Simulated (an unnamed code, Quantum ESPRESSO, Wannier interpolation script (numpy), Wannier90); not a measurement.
# CrO2: anomalous Hall and Nernst conductivities from Wannier functions, part 2 of 3

Aim: the intrinsic anomalous Hall and Nernst conductivities of CrO2, and how far they are converged.

Quantum ESPRESSO and Wannier90; PBE, plane waves, spinors with spin–orbit coupling; Wannier interpolation.

So far. Step 2 (SCF on spinors): The run ends ferromagnetic, in the typed pattern.

### Step 6. Wannier90

Level of this step: PBE plane-wave DFT on spinors with spin-orbit coupling, PseudoDojo norm-conserving fully relativistic potentials; Wannier functions (Wannier90).

Wannier90 first disentangles the subspace, then fixes the gauge.

Input file w.win:

```
num_wann = 56
num_bands = 86
exclude_bands = 1-16
dis_win_max = 36.06
dis_froz_max = 12.86
dis_num_iter = 200
dis_conv_tol = 1e-7
dis_mix_ratio = 0.8
num_iter = 200
conv_tol = 1e-6
conv_window = 4
num_print_cycles = 50
guiding_centres = true
spinors = true
spn_formatted = true
write_u_matrices = true
begin projections
f=0.000000,0.000000,0.000000:s;d
f=0.500000,0.500000,0.500000:s;d
f=0.301000,0.301000,0.000000:s;p
f=0.199000,0.801000,0.500000:s;p
f=0.699000,0.699000,0.000000:s;p
f=0.801000,0.199000,0.500000:s;p
end projections
begin unit_cell_cart
ang
 4.42100000 0.00000000 0.00000000
 0.00000000 4.42100000 0.00000000
 0.00000000 0.00000000 2.91700000
end unit_cell_cart
begin atoms_frac
Cr 0.00000000 0.00000000 0.00000000
Cr 0.50000000 0.50000000 0.50000000
O 0.30100000 0.30100000 0.00000000
O 0.19900000 0.80100000 0.50000000
O 0.69900000 0.69900000 0.00000000
O 0.80100000 0.19900000 0.50000000
end atoms_frac
mp_grid = 3 3 4
begin kpoints
 0.0000000000 0.0000000000 0.0000000000
 0.0000000000 0.0000000000 0.2500000000
 0.0000000000 0.0000000000 0.5000000000
 ... (the rest of the uniform mesh)
end kpoints
```

Launch:

```bash
OMP_NUM_THREADS=1 mpirun -n 8 wannier90.x w > wannier90.out
```

The log of the run:

```text
[excerpt: banners, tables of k-points and intermediate centres left out]
                                    SYSTEM
                                    ------
                              Lattice Vectors (Ang)
                    a_1     4.421000   0.000000   0.000000
                    a_2     0.000000   4.421000   0.000000
                    a_3     0.000000   0.000000   2.917000
                   Unit Cell Volume:      57.01347  (Ang^3)
                        Reciprocal-Space Vectors (Ang^-1)
                    b_1     1.421214   0.000000   0.000000
                    b_2     0.000000   1.421214   0.000000
                    b_3     0.000000   0.000000   2.153989
 *----------------------------------------------------------------------------*
 |   Site       Fractional Coordinate          Cartesian Coordinate (Ang)     |
 +----------------------------------------------------------------------------+
 | cr   1   0.00000   0.00000   0.00000   |    0.00000   0.00000   0.00000    |
 | cr   2   0.50000   0.50000   0.50000   |    2.21050   2.21050   1.45850    |
 | o    1   0.30100   0.30100   0.00000   |    1.33072   1.33072   0.00000    |
 | o    2   0.19900   0.80100   0.50000   |    0.87978   3.54122   1.45850    |
 | o    3   0.69900   0.69900   0.00000   |    3.09028   3.09028   0.00000    |
 | o    4   0.80100   0.19900   0.50000   |    3.54122   0.87978   1.45850    |
 *----------------------------------------------------------------------------*
                                ------------
                                K-POINT GRID
                                ------------
             Grid size =  3 x  3 x  4      Total points =   36
[... cut ...]
  WF centre and spread   24  (  2.210500,  2.210500,  1.458500 )     0.48163150
  WF centre and spread   25  (  1.135050,  1.135178, -0.157251 )     0.45157160
  WF centre and spread   26  (  1.135050,  1.135178,  0.157251 )     0.45157160
  WF centre and spread   27  (  1.292804,  1.292635,  0.314865 )     0.46690407
  WF centre and spread   28  (  1.292804,  1.292635, -0.314865 )     0.46690409
  WF centre and spread   29  (  1.629704,  1.272327, -0.076838 )     0.48815448
  WF centre and spread   30  (  1.629704,  1.272327,  0.076838 )     0.48815448
  WF centre and spread   31  (  1.272302,  1.629722, -0.076618 )     0.48817805
  WF centre and spread   32  (  1.272302,  1.629722,  0.076618 )     0.48817805
  WF centre and spread   33  (  1.075620,  3.345510,  1.615296 )     0.45156473
  WF centre and spread   34  (  1.075620,  3.345510,  1.301704 )     0.45156473
  WF centre and spread   35  (  0.917358,  3.503471,  1.143608 )     0.46696159
  WF centre and spread   36  (  0.917358,  3.503471,  1.773392 )     0.46696160
  WF centre and spread   37  (  0.580870,  3.482729,  1.535580 )     0.48816229
  WF centre and spread   38  (  0.580870,  3.482729,  1.381420 )     0.48816229
  WF centre and spread   39  (  0.938297,  3.840149,  1.535355 )     0.48818616
  WF centre and spread   40  (  0.938297,  3.840149,  1.381645 )     0.48818616
  WF centre and spread   41  (  3.285950,  3.285822,  0.157251 )     0.45157159
  WF centre and spread   42  (  3.285950,  3.285822, -0.157251 )     0.45157160
  WF centre and spread   43  (  3.128196,  3.128365, -0.314865 )     0.46690409
  WF centre and spread   44  (  3.128196,  3.128365,  0.314865 )     0.46690408
  WF centre and spread   45  (  2.791296,  3.148673,  0.076838 )     0.48815448
  WF centre and spread   46  (  2.791296,  3.148673, -0.076838 )     0.48815447
  WF centre and spread   47  (  3.148698,  2.791278,  0.076618 )     0.48817805
  WF centre and spread   48  (  3.148698,  2.791278, -0.076618 )     0.48817805
  WF centre and spread   49  (  3.345380,  1.075490,  1.301705 )     0.45156473
  WF centre and spread   50  (  3.345380,  1.075490,  1.615296 )     0.45156473
  WF centre and spread   51  (  3.503642,  0.917529,  1.773392 )     0.46696162
  WF centre and spread   52  (  3.503642,  0.917529,  1.143608 )     0.46696160
  WF centre and spread   53  (  3.840130,  0.938271,  1.381420 )     0.48816229
  WF centre and spread   54  (  3.840130,  0.938271,  1.535580 )     0.48816229
  WF centre and spread   55  (  3.482703,  0.580851,  1.381645 )     0.48818616
  WF centre and spread   56  (  3.482703,  0.580851,  1.535355 )     0.48818616
  Sum of centres and spreads ( 97.262000, 97.262000, 40.838000 )    32.50507666
         Spreads (Ang^2)       Omega I      =    28.641939069
        ================       Omega D      =     0.001157384
                               Omega OD     =     3.861980310
    Final Spread (Ang^2)       Omega Total  =    32.505076762
 Writing checkpoint file w.chk... done
 *---------------------------------------------------------------------------*
 |                               PLOTTING                                    |
 *---------------------------------------------------------------------------*
 *===========================================================================*
 *===========================================================================*
 All done: wannier90 exiting
```

Hardware: 8 MPI ranks of Arm Neoverse V1, shared host.

Read from the output:

* gauge-invariant spread: 28.64 Å²
* diagonal spread: 0.001157 Å²
* off-diagonal spread: 3.862 Å²
* total spread: 32.51 Å²

### Step 7. Check of the interpolation

Before any sum the model is held against the path.

Input file w.win:

```
(the same file with)
geninterp = true
```

Launch:

```bash
OMP_NUM_THREADS=1 postw90.x w > geninterp.out
```

The log of the run:

```text
[excerpt: banners, tables of k-points and intermediate centres left out]
                                    SYSTEM
                                    ------
                              Lattice Vectors (Ang)
                    a_1     4.421000   0.000000   0.000000
                    a_2     0.000000   4.421000   0.000000
                    a_3     0.000000   0.000000   2.917000
                   Unit Cell Volume:      57.01347  (Ang^3)
                        Reciprocal-Space Vectors (Ang^-1)
                    b_1     1.421214   0.000000   0.000000
                    b_2     0.000000   1.421214   0.000000
                    b_3     0.000000   0.000000   2.153989
 *----------------------------------------------------------------------------*
 |   Site       Fractional Coordinate          Cartesian Coordinate (Ang)     |
 +----------------------------------------------------------------------------+
 | cr   1   0.00000   0.00000   0.00000   |    0.00000   0.00000   0.00000    |
 | cr   2   0.50000   0.50000   0.50000   |    2.21050   2.21050   1.45850    |
 | o    1   0.30100   0.30100   0.00000   |    1.33072   1.33072   0.00000    |
 | o    2   0.19900   0.80100   0.50000   |    0.87978   3.54122   1.45850    |
 | o    3   0.69900   0.69900   0.00000   |    3.09028   3.09028   0.00000    |
 | o    4   0.80100   0.19900   0.50000   |    3.54122   0.87978   1.45850    |
 *----------------------------------------------------------------------------*
 *-------------------------------- POSTW90 -----------------------------------*
 |  Number of Wannier Functions               :                56             |
 |  Number of electrons per state             :                 1             |
 |  Scissor shift applied to conduction bands :             0.000             |
[... cut ...]
 *----------------------------------------------------------------------------*
 *----------------------------------------------------------------------------*
 *------------------------Generic Band Interpolation--------------------------*
 |  Compute Properties at given k-points      :                 T             |
 |  Calculate band gradients                  :                 F             |
 |  Write data into a single file             :                 T             |
 *----------------------------------------------------------------------------*
 *---------------------------------- K-MESH ----------------------------------*
 +----------------------------------------------------------------------------+
 |                    Distance to Nearest-Neighbour Shells                    |
 |                    ------------------------------------                    |
 |          Shell             Distance (Ang^-1)          Multiplicity         |
 |          -----             -----------------          ------------         |
 +----------------------------------------------------------------------------+
 | The b-vectors are chosen automatically                                     |
 | The following shells are used:                       1,  2                 |
 +----------------------------------------------------------------------------+
 |                        Shell   # Nearest-Neighbours                        |
 |                        -----   --------------------                        |
 |                          1               4                                 |
 |                          2               2                                 |
 +----------------------------------------------------------------------------+
 | Completeness relation is fully satisfied [Eq. (B1), PRB 56, 12847 (1997)]  |
 +----------------------------------------------------------------------------+
 |                  b_k Vectors (Ang^-1) and Weights (Ang^2)                  |
 |                  ----------------------------------------                  |
 |            No.         b_k(x)      b_k(y)      b_k(z)        w_b           |
 |            ---        --------------------------------     --------        |
 +----------------------------------------------------------------------------+
 |                           b_k Directions (Ang^-1)                          |
 |                           -----------------------                          |
 |            No.           x           y           z                         |
 |            ---        --------------------------------                     |
 +----------------------------------------------------------------------------+
 Reading restart information from file w.chk :
 written on   at 01:00:50 ... done
 *---------------------------------------------------------------------------*
 |                      Generic Band Interpolation routines                  |
 *---------------------------------------------------------------------------*
 |                                All done.                                  |
 *---------------------------------------------------------------------------*
 *===========================================================================*
 *===========================================================================*
 All done: postw90 exiting
[key lines of the parts left out:]
|  Fermi energy (eV)                         :             0.000             |
```

Wannier model against the run's bands. The electronic bands at the labelled points (eV, zero at the Fermi level; # counts the bands kept):

| point | #23 | #24 | #25 | #26 | #27 | #28 | #29 | #30 |
| --- | --- | --- | --- | --- | --- | --- | --- | --- |
| Γ | -1.23 | -1.18 | -1.17 | -0.94 | -0.61 | 1.08 | 1.15 | 1.21 |
| halfway | -0.97 | -0.84 | -0.81 | -0.50 | -0.37 | 0.95 | 1.44 | 1.50 |
| X | -0.86 | -0.86 | -0.30 | -0.30 | 0.34 | 0.34 | 1.79 | 1.79 |
| halfway | -1.06 | -1.06 | -0.68 | -0.68 | 0.69 | 0.69 | 1.52 | 1.52 |
| M | -1.56 | -1.56 | -1.15 | -1.15 | 0.91 | 0.91 | 1.16 | 1.16 |
| halfway | -1.29 | -1.16 | -0.81 | -0.27 | 0.17 | 0.95 | 1.22 | 1.45 |
| Γ | -1.23 | -1.18 | -1.17 | -0.94 | -0.61 | 1.08 | 1.15 | 1.21 |
| halfway | -0.96 | -0.80 | -0.65 | 0.22 | 0.22 | 0.88 | 1.11 | 1.72 |
| Z | -0.71 | -0.71 | 0.04 | 0.04 | 0.73 | 0.73 | 1.86 | 1.86 |
| halfway | -0.72 | -0.72 | -0.47 | -0.47 | 0.85 | 0.85 | 1.41 | 1.41 |
| R | -1.47 | -1.47 | -0.71 | -0.71 | 0.87 | 0.87 | 0.94 | 0.94 |

The same for DFT:

| point | #23 | #24 | #25 | #26 | #27 | #28 | #29 | #30 |
| --- | --- | --- | --- | --- | --- | --- | --- | --- |
| Γ | -1.23 | -1.18 | -1.17 | -0.94 | -0.62 | 1.08 | 1.15 | 1.21 |
| X | -0.86 | -0.86 | -0.31 | -0.31 | 0.34 | 0.34 | 1.80 | 1.80 |
| M | -1.56 | -1.56 | -1.15 | -1.15 | 0.91 | 0.91 | 1.16 | 1.16 |
| Γ | -1.23 | -1.18 | -1.17 | -0.94 | -0.62 | 1.08 | 1.15 | 1.21 |
| Z | -0.71 | -0.71 | 0.04 | 0.04 | 0.73 | 0.73 | 1.86 | 1.86 |
| R | -1.46 | -1.46 | -0.71 | -0.71 | 0.88 | 0.88 | 0.94 | 0.94 |

This step gave:

| Property | Result |
| --- | --- |
| miss along the path near the Fermi energy, r.m.s. | 0.0024 eV |
| miss along the path near the Fermi energy, largest | 0.0234 eV |

### Step 8. Hall conductivity by postw90

postw90 sums the same curvature point by point at zero temperature, here on a coarse mesh as a check of size and sign.

Input file w.win:

```
(the same file with)
berry = true
berry_task = ahc
berry_kmesh = 18 18 24
berry_curv_adpt_kmesh = 3
berry_curv_adpt_kmesh_thresh = 100
fermi_energy_min = 9.8560
fermi_energy_max = 11.8560
fermi_energy_step = 0.1
```

Launch:

```bash
OMP_NUM_THREADS=1 mpirun -n 8 postw90.x w > ahc.out
```

The log of the run:

```text
[excerpt: banners, tables of k-points and intermediate centres left out]
                                    SYSTEM
                                    ------
                              Lattice Vectors (Ang)
                    a_1     4.421000   0.000000   0.000000
                    a_2     0.000000   4.421000   0.000000
                    a_3     0.000000   0.000000   2.917000
                   Unit Cell Volume:      57.01347  (Ang^3)
                        Reciprocal-Space Vectors (Ang^-1)
                    b_1     1.421214   0.000000   0.000000
                    b_2     0.000000   1.421214   0.000000
                    b_3     0.000000   0.000000   2.153989
 *----------------------------------------------------------------------------*
 |   Site       Fractional Coordinate          Cartesian Coordinate (Ang)     |
 +----------------------------------------------------------------------------+
 | cr   1   0.00000   0.00000   0.00000   |    0.00000   0.00000   0.00000    |
 | cr   2   0.50000   0.50000   0.50000   |    2.21050   2.21050   1.45850    |
 | o    1   0.30100   0.30100   0.00000   |    1.33072   1.33072   0.00000    |
 | o    2   0.19900   0.80100   0.50000   |    0.87978   3.54122   1.45850    |
 | o    3   0.69900   0.69900   0.00000   |    3.09028   3.09028   0.00000    |
 | o    4   0.80100   0.19900   0.50000   |    3.54122   0.87978   1.45850    |
 *----------------------------------------------------------------------------*
 *-------------------------------- POSTW90 -----------------------------------*
 |  Number of Wannier Functions               :                56             |
 |  Number of electrons per state             :                 1             |
 |  Scissor shift applied to conduction bands :             0.000             |
[... cut ...]
 ==========    28.0777    -0.3025     0.0000
 Fermi energy (ev):   10.8560
  Points triggering refinement:    0( 0.00%)
 AHC (S/cm)       x          y          z
 ==========    60.7415    -1.8441     0.0000
 Fermi energy (ev):   10.9560
  Points triggering refinement:    8( 0.10%)
 AHC (S/cm)       x          y          z
 ==========    61.3846     2.4994    -0.0000
 Fermi energy (ev):   11.0560
  Points triggering refinement:    0( 0.00%)
 AHC (S/cm)       x          y          z
 ==========    37.8449    -0.8664     0.0000
 Fermi energy (ev):   11.1560
  Points triggering refinement:    0( 0.00%)
 AHC (S/cm)       x          y          z
 ==========    50.6724    -1.2462    -0.0000
 Fermi energy (ev):   11.2560
  Points triggering refinement:    0( 0.00%)
 AHC (S/cm)       x          y          z
 ==========    29.5955     0.7040     0.0000
 Fermi energy (ev):   11.3560
  Points triggering refinement:    4( 0.05%)
 AHC (S/cm)       x          y          z
 ==========    26.9116     1.5949     0.0000
 Fermi energy (ev):   11.4560
  Points triggering refinement:    6( 0.08%)
 AHC (S/cm)       x          y          z
 ==========    66.0409     0.8568     0.0002
 Fermi energy (ev):   11.5560
  Points triggering refinement:    8( 0.10%)
 AHC (S/cm)       x          y          z
 ==========    95.5605    -1.7948     0.0000
 Fermi energy (ev):   11.6560
  Points triggering refinement:   10( 0.13%)
 AHC (S/cm)       x          y          z
 ==========    50.3839   -15.6631    -0.0000
 Fermi energy (ev):   11.7560
  Points triggering refinement:    6( 0.08%)
 AHC (S/cm)       x          y          z
 ==========   106.1954    -0.4979    -0.0000
 Fermi energy (ev):   11.8560
  Points triggering refinement:    0( 0.00%)
 AHC (S/cm)       x          y          z
 ==========   -12.2733    -0.1417     0.0000
 *===========================================================================*
 *===========================================================================*
 All done: postw90 exiting
```

T = 0 K, mesh [18, 18, 24]. Anomalous Hall conductivity against shift of the Fermi energy, zero at the Fermi energy typed for the model:

| shift of the Fermi energy (eV) | yz (S/cm) | zx (S/cm) | xy (S/cm) |
| --- | --- | --- | --- |
| -1.000 | 80.6 | 2.7 | 0 |
| -0.900 | 149 | 0.7 | 0 |
| -0.800 | 214 | -0.7 | 0 |
| -0.700 | -103 | -5.8 | -2.7 |
| -0.600 | -65.8 | -1.2 | 0 |
| -0.500 | -12.8 | 2.8 | 0 |
| -0.400 | 13.2 | 6.4 | 0 |
| -0.300 | 20.1 | 13.5 | 0 |
| -0.200 | 91.8 | -0.2 | 0 |
| -0.100 | 28.1 | -0.3 | 0 |
| 0.000 | 60.7 | -1.8 | 0 |
| 0.100 | 61.4 | 2.5 | 0 |
| 0.200 | 37.8 | -0.9 | 0 |
| 0.300 | 50.7 | -1.2 | 0 |
| 0.400 | 29.6 | 0.7 | 0 |
| 0.500 | 26.9 | 1.6 | 0 |
| 0.600 | 66 | 0.9 | 0 |
| 0.700 | 95.6 | -1.8 | 0 |
| 0.800 | 50.4 | -15.7 | 0 |
| 0.900 | 106 | -0.5 | 0 |
| 1.000 | -12.3 | -0.1 | 0 |

The scan is centred on the Fermi energy typed for the model. At zero temperature and on this coarse mesh it is a rough check: at zero shift it gives (61, -2, 0) S/cm, and the dense sum at 300 K, made further on, gives (206, 0, 0) at a Fermi energy moved by -18 meV. The two lie far apart, so the check confirms nothing.

[end of part 2 of 3]

[Logs and program files are shortened in this print: banners, set-up blocks, solver, clock and traceback lines can be left out without a mark of their own.]

[Logs are printed without paths, hosts, clocks, repeated set-up lines and the standing remarks that a program may print on its own settings, such as how far it seeks lower states.]

[Hosts, paths, dates, database ids (printed as entryN), source tags and the programs' standing remarks are cut or masked in the printed files.]

[Where a cell is said to come from a database of computed structures, the database is the Materials Project.]

[Lattice constants of own cells that a recipe calls measured were typed without a cited source.]

[This study's Quantum ESPRESSO runs used version 7.5.]
